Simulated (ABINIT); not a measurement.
An input for ABINIT 10.8.3 (CsI (Pm-3m)):

```
acell 3*1.0 Angstrom
rprim 
  4.566700000000 0.000000000000 0.000000000000
  0.000000000000 4.566700000000 0.000000000000
  0.000000000000 0.000000000000 4.566700000000
ntypat 2
znucl 55 53
natom 2
typat 1 2
xred 
  0.000000000000 0.000000000000 0.000000000000
  0.500000000000 0.500000000000 0.500000000000
pp_dirpath "pseudos"
pseudos "Cs.upf, I.upf"
ecut 31
ngkpt 4 4 4
nshiftk 1
shiftk 0 0 0
kptopt 1
chksymbreak 0
istwfk *1
occopt 1
irdwfk 1
optdriver 4
nband 118
gwcalctyp 27
ecutsigx 31
symsigma 0
nkptgw 10
kptgw 
  0.0000000000 0.0000000000 0.0000000000
  0.2500000000 0.0000000000 0.0000000000
  0.5000000000 0.0000000000 0.0000000000
  0.2500000000 0.2500000000 0.0000000000
  0.5000000000 0.2500000000 0.0000000000
  0.5000000000 0.5000000000 0.0000000000
  0.2500000000 0.2500000000 0.2500000000
  0.5000000000 0.2500000000 0.2500000000
  0.5000000000 0.5000000000 0.2500000000
  0.5000000000 0.5000000000 0.5000000000
bdgw 
  1 36
  1 36
  1 36
  1 36
  1 36
  1 36
  1 36
  1 36
  1 36
  1 36
ecuteps 4
irdscr 1
irdqps 1
rhoqpmix 0.3
indata_prefix "in"
outdata_prefix "out"
tmpdata_prefix "tmp"
```

```sh
OMP_NUM_THREADS=1 mpirun -n 8 abinit run.abi > log
```

Q: How long will it take on 8 MPI ranks of AMD EPYC 9R45, shared host, and how much memory?

It took 77 s; on shared hardware allow 38 s to 2.6 min. Peak host memory was 5.8 GiB.

[Paths, hosts, dates, memory and timing lines, banners, echoed tables and standing remarks are left out of the program output.]

[Logs are printed without paths, hosts, clocks, repeated set-up lines and the standing remarks that a program may print on its own settings, such as how far it seeks lower states.]

[Runs of the session that timed out or met a known fault of the program may be left out.]

[Hosts, paths, dates, database ids (printed as entryN), source tags and the programs' standing remarks are cut or masked in the printed files.]

[G0W0 gaps are taken among the corrected bands and points alone; a level outside them can change the order at an edge.]

[Where the unnamed code stands beside ABINIT at settings called matched, ABINIT's density can come from a denser mesh and the files from another edition; pairs whose starting gaps differed by over 0.03 eV were left out, so agreement reads better than it is.]
